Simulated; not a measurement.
# Angle-resolved view of trilayer T-NiO2, part 3 of 5

Aim: the bands that angle-resolved photoemission would see on trilayer T-NiO2, and the vacuum level.

DFT, PBEsol+U, plane-wave PAW, default files, scalar-relativistic (the session's first sound run).

So far, gap on the k-mesh (eV): step 3 (relaxation) 1.37.

## (4) Layer-resolved bands, DOS and potential (continued)

A(k,E), total, spin dn over k along the path and E. Zero: valence-band maximum.

Values in eV⁻¹, 12 rows by 16 columns, each cell a mean:
```
0.0 0.0 0.0 0.0 0.0 0.0 0.0 0.0 0.0 0.0 0.0 0.0 0.0 0.0 0.0 0.0
0.1 0.1 0.1 0.1 0.1 0.1 0.1 0.1 0.1 0.1 0.1 0.1 0.1 0.1 0.1 0.1
0.1 0.1 0.1 0.2 0.2 0.3 0.5 0.4 0.3 0.2 0.2 0.2 0.2 0.2 0.2 0.1
2.4 2.5 2.4 2.6 3.2 4.4 4.5 4.5 3.7 2.6 2.7 3.1 3.5 3.5 3.0 2.4
2.6 2.5 2.6 2.5 1.8 0.6 0.4 0.4 1.3 2.4 2.3 1.8 1.4 1.4 2.0 2.6
0.3 0.3 0.7 1.4 1.8 1.8 1.4 1.6 1.8 1.5 0.7 0.3 0.3 0.3 0.3 0.3
1.7 2.6 3.1 4.8 5.6 6.2 7.1 6.7 5.8 5.7 4.1 2.4 1.9 2.2 2.4 1.6
5.2 4.5 4.3 2.7 2.7 2.3 1.8 1.9 2.7 2.9 4.7 5.8 5.4 3.8 3.3 5.1
5.4 5.2 3.7 2.1 0.9 1.1 1.6 1.3 0.8 0.8 1.2 2.5 4.5 6.5 6.7 5.5
4.4 4.9 4.8 4.3 4.5 4.2 3.7 4.0 4.5 5.0 6.2 6.7 6.0 4.9 4.9 4.4
2.0 1.9 3.9 5.2 4.2 3.9 4.0 4.0 4.0 4.5 3.7 3.0 2.7 3.1 2.7 2.1
4.4 4.0 2.9 2.7 3.4 3.6 3.5 3.5 3.6 2.9 2.3 1.1 0.4 0.9 2.7 4.3
```
Columns: k along the path (Å⁻¹) from 0 to 3.54; rows upwards: E (eV) from -7.01 to 6.39.

A(k,E), top over k along the path and E. Zero: valence-band maximum.

Ten even steps from '_' (0.0 eV⁻¹) to '@' (6.1 eV⁻¹), each cell a mean:
```
____________________________________________________________
____________________________________________________________
____________________________________________________________
____________________________________________________________
____________________________________________________________
____________________..::::::....____________________________
............::--==++##******##++====================--::....
####**####**++====--..______..::==--::----==========++**####
____________....__________________..::::..__________________
____________________________________________________________
__________..::::::::::::::::::::::::....____________________
____..--------++##%%%%@@@@@@%%%%##**==--::..________________
--====::::==##**====++++++++++====++##**==--------==++++==--
**++==++**==....--==::::..::::--==::::--####**++++==----++**
========::::----..______________..::--====++++++++--..::====
====++++==--..__________________________....==++++##%%##++==
@@##**++====------==**######**++::....__..::==++**##%%%%%%@@
::==++++++----==++==::......::==**######%%##****++==------::
==------==**##**::..__________....--**%%@@@@######==------==
........--======++++++++++++++++++++==--....____..--==::....
##**++==--::--++**####******####**==::..____________..--++##
..::------::::........::::::........------..______..--==--::
```
Columns: k along the path (Å⁻¹) from 0 to 3.54; rows upwards: E (eV) from -7.01 to 6.39.

A(k,E), middle over k along the path and E. Zero: valence-band maximum.

Ten even steps from '_' (0.02 eV⁻¹) to '@' (6.02 eV⁻¹), each cell a mean:
```
____________________________________________________________
____________________________________________________________
____________________________________________________________
____________________________________________________________
____________________________________________________________
____________________..::::::....____________________________
::::::::::::::--==++####**####++====================--::::::
************++====--..______..::==--::::--==========++******
__________......__________________..::::..__________________
____________________________________________________________
__________..::----------::--------::::..____________________
____..::------==++++**%%@@@@**++++++==--::::..______________
--====::::==****++++++==--==++++++**##**==--------========--
**++==++**++::..--==----------====::::==####**++++======++**
========::::--==::______________..--======++**++++--::::====
======++==--..__________________________..::==++++##%%##++==
@@%%**++====------==**######**++::....__..::==++**##%%%%%%@@
--==++**++----==++==--::..::::==**######%%##++++++==--------
==------==**%%**::..__________....--**%%@@@@%%%%##==------==
........--++====++++++++++++++++**++==--....____..--==::....
##**++==--::--++**##**************==::..____________..--++**
::::--------::......::::::::::....::------..______..::==--::
```
Columns: k along the path (Å⁻¹) from 0 to 3.54; rows upwards: E (eV) from -7.01 to 6.39.

Peaks of A(k,E) at the labelled points: for each region the eleven nearest the zero at most, each over 6 % of that point's highest, and the highest may be left out; weight and spread sum the levels within three half widths or 0.3 eV, so near peaks share levels. Peaks of the spectral function, the first 40 of 77 rows:

| point | weight on | E (eV) | A (1/eV) | weight near the peak | rms spread of levels (eV) |
| --- | --- | --- | --- | --- | --- |
| K | total | -6.29 | 22.7 | 12 | 0.058 |
| K | total | -4.85 | 10.27 | 6 | 0.102 |
| K | total | -3.91 | 16.13 | 14 | 0.205 |
| K | total | -3.47 | 22.6 | 12 | 0.077 |
| K | total | -2.39 | 9.704 | 6 | 0.137 |
| K | total | -1.59 | 19.99 | 12 | 0.093 |
| K | total | 1.93 | 16.29 | 12 | 0.135 |
| K | top | -6.27 | 7.819 | 4 | 0.05 |
| K | top | -4.85 | 3.717 | 2 | 0.088 |
| K | top | -3.91 | 5.365 | 4.894 | 0.211 |
| K | top | -3.47 | 7.936 | 4 | 0.066 |
| K | top | -2.41 | 3.605 | 2 | 0.119 |
| K | top | -1.59 | 7.171 | 4 | 0.081 |
| K | top | 1.93 | 6.177 | 4 | 0.117 |
| K | middle | -6.31 | 7.151 | 4 | 0.069 |
| K | middle | -4.97 | 3.198 | 2 | 0.124 |
| K | middle | -4.77 | 2.931 | 2 | 0.124 |
| K | middle | -3.93 | 5.421 | 4.176 | 0.182 |
| K | middle | -3.55 | 7.062 | 6 | 0.225 |
| K | middle | -2.59 | 3.072 | 1.999 | 0.167 |
| K | middle | -2.27 | 3.077 | 1.999 | 0.167 |
| K | middle | -1.69 | 6.142 | 3.999 | 0.113 |
| K | middle | -1.53 | 5.67 | 3.999 | 0.113 |
| K | middle | 1.77 | 5.042 | 3.999 | 0.164 |
| K | middle | 2.07 | 4.986 | 3.999 | 0.164 |
| Γ | total | -6.65 | 6.58 | 4 | 0.132 |
| Γ | total | -6.39 | 8.037 | 6 | 0.213 |
| Γ | total | -5.81 | 26.57 | 14 | 0.121 |
| Γ | total | -3.81 | 25.73 | 12 | 0.005 |
| Γ | total | -1.51 | 7.843 | 4 | 0.1 |
| Γ | total | -1.03 | 13.52 | 16 | 0.163 |
| Γ | total | -0.67 | 28.89 | 18 | 0.172 |
| Γ | total | 2.65 | 24.84 | 12 | 0.025 |
| Γ | top | -6.41 | 3.176 | 2 | 0.185 |
| Γ | top | -5.81 | 8.874 | 4.536 | 0.113 |
| Γ | top | -3.81 | 8.565 | 4 | 0.002 |
| Γ | top | -1.51 | 2.153 | 0.973 | 0.099 |
| Γ | top | -1.03 | 5.719 | 5.984 | 0.179 |
| Γ | top | -0.67 | 9.731 | 6.534 | 0.187 |
| Γ | top | 2.65 | 8.327 | 4 | 0.022 |

The DOS has structure finer than the step of the table below, so its rows give means over 1 eV, whole bins alone (the curve runs from -21.0 to 8.16 eV). Peaks (eV: height): total -16.9: 14.9, -4.7: 14.9, -4.0: 15.0, 2.0: 14.2; O 2p -2.5: 5.65, -0.7: 8.99, 2.0: 7.77, 2.5: 7.17; Ni 3d -5.6: 5.51, -4.7: 9.77, -4.0: 9.13, 2.0: 5.92; O 2s -16.9: 13.5; Ni 4s -18.9: 0.555, -18.5: 0.574, -18.1: 0.519, -17.7: 0.387.

* holds the states left over by the projection beside any projected weight of its own. The DOS by E, zero at the valence-band maximum; means over each step; values in states/eV/cell:

| E (eV) | total | O 2p | Ni 3d | O 2s | Ni 4s | Ni 4p* |
| --- | --- | --- | --- | --- | --- | --- |
| -20 | 3.2e-4 | 0 | 0 | 1.9e-4 | 1.2e-4 | 0 |
| -19 | 1.22 | 0.0431 | 0.0117 | 0.806 | 0.359 | 0.00166 |
| -18 | 2.75 | 0.101 | 0.0511 | 2.21 | 0.375 | 0.00787 |
| -17 | 7.99 | 0.101 | 0.516 | 7.28 | 0.0668 | 0.0130 |
| -16 | 0.0329 | 6.8e-5 | 8.7e-4 | 0.0318 | 7.3e-6 | 5.3e-5 |
| -15 | 0 | 0 | 0 | 0 | 0 | 0 |
| -14 | 0 | 0 | 0 | 0 | 0 | 0 |
| -13 | 0 | 0 | 0 | 0 | 0 | 0 |
| -12 | 0 | 0 | 0 | 0 | 0 | 0 |
| -11 | 0 | 0 | 0 | 0 | 0 | 0 |
| -10 | 0 | 0 | 0 | 0 | 0 | 0 |
| -9 | 0 | 0 | 0 | 0 | 0 | 0 |
| -8 | 0.0159 | 0.00655 | 0.00837 | 2.3e-4 | 7.3e-4 | 6.2e-5 |
| -7 | 4.01 | 1.53 | 2.32 | 0.0558 | 0.0800 | 0.0259 |
| -6 | 6.26 | 2.17 | 3.92 | 0.107 | 0.0377 | 0.0328 |
| -5 | 9.18 | 3.00 | 5.93 | 0.0685 | 0.140 | 0.0354 |
| -4 | 10.0 | 3.75 | 5.96 | 0.150 | 0.0901 | 0.0565 |
| -3 | 5.89 | 2.95 | 2.60 | 0.124 | 0.175 | 0.0493 |
| -2 | 7.83 | 5.34 | 2.11 | 0.217 | 0.0816 | 0.0897 |
| -1 | 8.97 | 7.36 | 1.40 | 0.100 | 0.0132 | 0.0898 |
| 0 | 1.84 | 1.68 | 0.126 | 0.0177 | 0.00286 | 0.0109 |
| 1 | 0.417 | 0.193 | 0.200 | 0.0191 | 7.0e-4 | 0.00339 |
| 2 | 10.2 | 5.68 | 4.25 | 0.207 | 0.00430 | 0.0609 |
| 3 | 1.38 | 0.841 | 0.537 | 0.00177 | 2.4e-4 | 0.00474 |
| 4 | 0 | 0 | 0 | 0 | 0 | 0 |

Simulated valence spectra by photon energy, shown to 13 eV, since a deeper line would dwarf them at some energies; the 100 % can be that line's tail at the edge; this run's widths, added to any smearing of the DOS itself: Gaussian 0.3 eV, Lorentzian 0.05 eV plus 0.03 an eV of depth. Table of intensity by binding energy, zero at the valence-band maximum; values in % of the maximum within 13 eV:

| binding energy (eV) | 21.2 eV | 40.8 eV | 60 eV | 1486.7 eV | 8047.8 eV |
| --- | --- | --- | --- | --- | --- |
| -1 | 0.829 | 0.877 | 0.922 | 0.563 | 0.991 |
| 0 | 23.9 | 21.7 | 20.1 | 4.38 | 6.05 |
| 1 | 99.7 | 98.8 | 94.8 | 28.4 | 32.4 |
| 2 | 66.7 | 68.2 | 70.3 | 37.6 | 59.8 |
| 3 | 37.6 | 42.5 | 49.5 | 40.5 | 66.3 |
| 4 | 61.1 | 75.1 | 96.3 | 95.0 | 89.4 |
| 5 | 45.1 | 56.7 | 75.4 | 78.8 | 73.9 |
| 6 | 31.0 | 38.7 | 50.4 | 51.2 | 47.8 |
| 7 | 21.8 | 26.1 | 32.9 | 32.0 | 40.0 |
| 8 | 1.63 | 2.00 | 2.54 | 2.69 | 4.38 |
| 9 | 0.588 | 0.768 | 0.983 | 1.24 | 2.92 |
| 10 | 0.335 | 0.482 | 0.625 | 0.987 | 3.10 |
| 11 | 0.223 | 0.375 | 0.498 | 1.00 | 3.82 |
| 12 | - | 0.347 | 0.474 | 1.20 | 5.17 |

Maxima picked by a test of local sharpness, so broad peaks and shoulders can be missing; peaks within 0.45 eV of a curve's cut are left out. Valence peaks, by row:

| photon energy (eV) | binding energy (eV) | height (% of the maximum within 13 eV) | main shell | its share (%) |
| --- | --- | --- | --- | --- |
| 21.2 | 6.51 | 31.79 | O 2p | 86.28 |
| 21.2 | 5.61 | 36.43 | O 2p | 85.38 |
| 21.2 | 4.66 | 58.08 | O 2p | 84.87 |
| 21.2 | 4.11 | 63.08 | O 2p | 87.21 |
| 21.2 | 2.51 | 61.55 | O 2p | 94.99 |
| 21.2 | 1.11 | 99.97 | O 2p | 97.9 |
| 21.2 | 0.8102 | 100 | O 2p | 98.6 |
| 40.8 | 17.01 | 27.48 | O 2s | 89.9 |
| 40.8 | 6.51 | 38.93 | O 2p | 66.33 |
| 40.8 | 5.61 | 45.58 | O 2p | 64.59 |
| 40.8 | 4.66 | 73.07 | O 2p | 64.2 |
| 40.8 | 4.06 | 76.93 | O 2p | 67.6 |
| 40.8 | 2.51 | 65.16 | O 2p | 85.16 |
| 40.8 | 1.46 | 99.96 | O 2p | 90.92 |
| 40.8 | 1.21 | 99.49 | O 2p | 92.73 |
| 40.8 | 0.8102 | 100 | O 2p | 95.67 |
| 60 | 17.01 | 42.26 | O 2s | 89.59 |
| 60 | 6.51 | 50.21 | Ni 3d | 52.89 |
| 60 | 5.61 | 59.66 | Ni 3d | 54.44 |
| 60 | 4.71 | 96.56 | Ni 3d | 56.31 |
| 60 | 4.06 | 98.04 | Ni 3d | 51.41 |
| 60 | 2.56 | 69.44 | O 2p | 70.93 |
| 60 | 1.51 | 100 | O 2p | 80.87 |
| 1487 | 17.01 | 172.5 | O 2s | 96.11 |
| 1487 | 6.51 | 49.92 | Ni 3d | 90.4 |
| 1487 | 5.61 | 61.67 | Ni 3d | 89.54 |
| 1487 | 4.71 | 100 | Ni 3d | 92.1 |
| 1487 | 4.01 | 96.12 | Ni 3d | 90.04 |
| 1487 | 2.61 | 43.58 | Ni 3d | 74.56 |
| 1487 | 1.71 | 45.96 | Ni 3d | 70.02 |
| 8048 | 17.01 | 834 | O 2s | 97.76 |
| 8048 | 6.61 | 45.82 | Ni 3d | 52.53 |
| 8048 | 5.61 | 59.56 | Ni 3d | 51.23 |
| 8048 | 4.71 | 100 | Ni 3d | 50.88 |
| 8048 | 4.06 | 91.04 | Ni 3d | 52.01 |
| 8048 | 2.56 | 78.19 | Ni 4s | 40.12 |
| 8048 | 1.81 | 66.23 | O 2s | 50.38 |

From the valence-band maximum. The planar mean, electrostatic potential by z:

z (Å), planar mean, electrostatic potential (eV) and a bar from the least value:
```
        0        8.4 ##############################
        1        8.4 ##############################
        2        8.4 ##############################
        3        8.4 ##############################
        4        8.4 ##############################
        5        8.4 ##############################
        6        8.3 ##############################
        7        7.0 ############################
        8       -8.7 #########
        9      -14.3 ##
       10       -1.3 ##################
       11        7.7 #############################
       12       -4.6 ##############
       13      -15.6 
       14       -6.5 ###########
       15        7.5 #############################
       16        1.6 #####################
       17      -13.1 ###
       18      -10.4 ######
       19        5.8 ###########################
       20        8.3 ##############################
       21        8.4 ##############################
       22        8.4 ##############################
       23        8.4 ##############################
       24        8.4 ##############################
       25        8.4 ##############################
```

The intensity has structure finer than the step of the table below, so its rows give means over 1 eV, whole bins alone (the curve runs from -21.0 to 1.46 eV). Peaks (eV: height): O K -4.2: 53.7, -1.2: 99.9; O K, E along x -4.2: 70.4, -1.1: 75.9; O K, E along y -4.2: 70.4, -1.1: 75.9; O K, E along z -1.3: 150; Ni L-alpha -4.5: 99.9.

Shapes are the site's partial DOS without matrix elements, which overweights lines from ligand s bands. The intensity by emission energy less the core level's binding energy, zero at the valence-band maximum; means over each step; values in % of the unpolarised maximum:

| emission energy less the core level's binding energy (eV) | O K | O K, E along x | O K, E along y | O K, E along z | Ni L-alpha |
| --- | --- | --- | --- | --- | --- |
| -20 | 0.210 | 0.106 | 0.106 | 0.419 | 0.424 |
| -19 | 0.671 | 0.258 | 0.258 | 1.50 | 0.849 |
| -18 | 1.28 | 0.566 | 0.566 | 2.70 | 2.35 |
| -17 | 1.14 | 0.510 | 0.510 | 2.39 | 4.46 |
| -16 | 0.358 | 0.209 | 0.209 | 0.657 | 2.08 |
| -15 | 0.194 | 0.164 | 0.164 | 0.255 | 0.851 |
| -14 | 0.189 | 0.182 | 0.182 | 0.202 | 0.699 |
| -13 | 0.217 | 0.222 | 0.222 | 0.207 | 0.759 |
| -12 | 0.271 | 0.287 | 0.287 | 0.241 | 0.937 |
| -11 | 0.365 | 0.392 | 0.392 | 0.310 | 1.27 |
| -10 | 0.540 | 0.588 | 0.588 | 0.443 | 1.90 |
| -9 | 0.966 | 1.07 | 1.07 | 0.767 | 3.42 |
| -8 | 3.84 | 4.36 | 4.36 | 2.78 | 10.2 |
| -7 | 19.3 | 21.1 | 21.1 | 15.7 | 37.0 |
| -6 | 30.6 | 31.8 | 31.8 | 28.2 | 64.2 |
| -5 | 43.2 | 52.6 | 52.6 | 24.5 | 90.0 |
| -4 | 50.2 | 65.4 | 65.4 | 19.8 | 90.3 |
| -3 | 46.6 | 58.8 | 58.8 | 22.2 | 54.3 |
| -2 | 76.2 | 67.6 | 67.6 | 93.3 | 38.8 |
| -1 | 92.5 | 69.5 | 69.5 | 138 | 25.2 |
| 0 | 33.9 | 20.3 | 20.3 | 61.1 | 7.74 |

Sums over each group's atoms; left-over states aren't shared out by site. Site centres, by row:

| group | element | shell | occupied states | centre of occupied part (eV) | centre up to the window's top (eV) |
| --- | --- | --- | --- | --- | --- |
| layer 1 | O | 2s | 1.861 | -16.29 | -15.87 |
| layer 1 | O | 2p | 4.673 | -2.974 | -1.994 |
| layer 2 | Ni | 4s | 0.4729 | -12.12 | -11.3 |
| layer 2 | Ni | 3d | 8.315 | -4.642 | -3.524 |
| layer 3 | O | 2s | 1.861 | -16.31 | -15.9 |
| layer 3 | O | 2p | 4.67 | -3.032 | -2.038 |
| middle | O | 2s | 3.722 | -16.31 | -15.94 |
| middle | O | 2p | 9.339 | -3.032 | -2.039 |
| middle | Ni | 4s | 0.476 | -12.12 | -12.01 |
| middle | Ni | 3d | 8.317 | -4.647 | -3.53 |
| other layers | O | 2s | 3.722 | -16.3 | -15.88 |
| other layers | O | 2p | 9.343 | -3.003 | -2.016 |
| other layers | Ni | 4s | 0.4729 | -12.12 | -11.3 |
| other layers | Ni | 3d | 8.315 | -4.642 | -3.524 |

Window up to 8.2 eV. Shell moments, by row:

| element | shell | occupied states an atom | centre of occupied part (eV) | rms width of occupied part (eV) | centre up to the window's top (eV) | rms width up to the window's top (eV) |
| --- | --- | --- | --- | --- | --- | --- |
| O | 2s | 1.861 | -16.3 | 3.754 | -15.9 | 4.597 |
| O | 2p | 4.671 | -3.013 | 2.398 | -2.024 | 2.957 |
| Ni | 4s | 0.4739 | -12.12 | 7.172 | -11.53 | 7.808 |
| Ni | 4p* | 0.1376 | -3.84 | 3.772 | -0.709 | 5.747 |
| Ni | 3d | 8.316 | -4.644 | 2.491 | -3.526 | 3.381 |

Shapes are the site's partial DOS without matrix elements, which overweights lines from ligand s bands. Emission peaks, by row:

| line | energy (eV) | height (%) |
| --- | --- | --- |
| O K | -4.26 | 53.77 |
| O K | -1.21 | 100 |
| O K, E along x | -4.26 | 70.47 |
| O K, E along x | -2.41 | 68.22 |
| O K, E along x | -1.11 | 75.93 |
| O K, E along y | -4.26 | 70.47 |
| O K, E along y | -2.41 | 68.22 |
| O K, E along y | -1.11 | 75.93 |
| O K, E along z | -5.81 | 29.33 |
| O K, E along z | -1.31 | 149.8 |
| Ni L-alpha | -4.51 | 100 |

The spectra weight each projected shell by its atomic cross section (Dirac–Hartree–Slater) and angular factor, for linear light with the analyser at 0° from the polarisation. Broadening, on top of any smearing of the DOS itself: a Gaussian of 0.3 eV and a Lorentzian of 0.05 eV plus 0.03 times the binding energy (full widths), Fermi edge at 300 K. Each atom is damped by exp[−depth/(λ cos θ)], θ = 30° from the normal, λ from the universal curve. Curves are cut 10 eV under the photon energy, above any shell that the free atom's threshold puts out of reach, or at the lower edge of the window: 11.2 eV at 21.2 eV, 21.1 eV at 40.8 eV, 21.1 eV at 60 eV, 21.1 eV at 1486.7 eV and 21.1 eV at 8047.8 eV. A star in tables and legends marks shells that hold the states left over by the projection (0.5 % of the filled ones), a stand-in for orbitals that the files don't project on. Dipole terms alone, which is rough above 3 keV; no background, satellites or final-state effects.

Run time: 20 s on 8 threads of Arm Neoverse V1, shared host (SCF, states at listed k-points, fields at the nuclei and DOS, PBEsol+U, spin-polarised, NiO2, 9 atoms, k-mesh 12×12×1, cutoff 420 eV).

(Part 3 of 5 ends here.)

[Logs are printed without paths, hosts, clocks, repeated set-up lines and the standing remarks that a program may print on its own settings, such as how far it seeks lower states.]

[Hosts, paths, dates, database ids (printed as entryN), source tags and the programs' standing remarks are cut or masked in the printed files.]

[Maps of the electrostatic potential energy from the program leave out the sawtooth potential of an applied field or a dipole correction, so their vacuum need not be flat; work functions include it.]
